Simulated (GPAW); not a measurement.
Entries from a set of simulations; values are calculated unless marked as measured.

```json
{"subject": "Quasiparticle gap of CaC2 (C2/m) in GPAW", "lattice_ang": [[3.5789, -1.9153, -0.0], [3.5789, 1.9153, 0.0], [-2.1642, 0.0, 7.0929]], "atoms": [["Ca", 0.7974, 0.7974, 0.7535], ["Ca", 0.2026, 0.2026, 0.2465], ["C", 0.0792, 0.0792, 0.5643], ["C", 0.9208, 0.9208, 0.4357], ["C", 0.4519, 0.4519, 0.0583], ["C", 0.5481, 0.5481, 0.9417]], "method": "DFT, LDA, plane waves, PAW (and 1 further level or step)", "program": "GPAW 26.7.0", "settings_of_one_run": "cutoff 600 eV, GPAW PAW setups 1.2.1 data release, 4×4×2 k-mesh, nbands 167", "cost": "4 runs, 5.8 min in all on 4 MPI ranks of Arm Neoverse V1, shared host (the runs of this entry)", "notes": "The cell and positions are those that the Materials Project relaxed with its own functionals (PBE, PBE+U or r2SCAN), kept fixed. Only 3 of the mesh’s irreducible points were corrected, so a valley elsewhere could overtake. Bands and cutoff are finite, so the gap is not at the basis limit. The miss can reach some tenths of an eV and take either sign; the mesh is an error of its own. The 4×4×2 mesh is coarse for this cell, which bears on the long-range parts of exchange and screening.", "results": {"lda_gap": "2.12 eV, indirect", "g0w0_gap_on_the_mesh": "4.02 eV", "g0w0_gap_over_the_zone_rigid_shift": "3.95 eV", "gw_settings": "4×4×2 mesh, 73 bands, screening to 48 eV, Godby-Needs plasmon pole", "known_limits": "not at the basis limit; coarse k mesh"}}
```

[Paths, hosts, dates, memory and timing lines, banners, echoed tables and standing remarks are left out of the program output.]

[Logs are printed without paths, hosts, clocks, repeated set-up lines and the standing remarks that a program may print on its own settings, such as how far it seeks lower states.]

[Runs of the session that timed out or met a known fault of the program may be left out.]

[Hosts, paths, dates, database ids (printed as entryN), source tags and the programs' standing remarks are cut or masked in the printed files.]
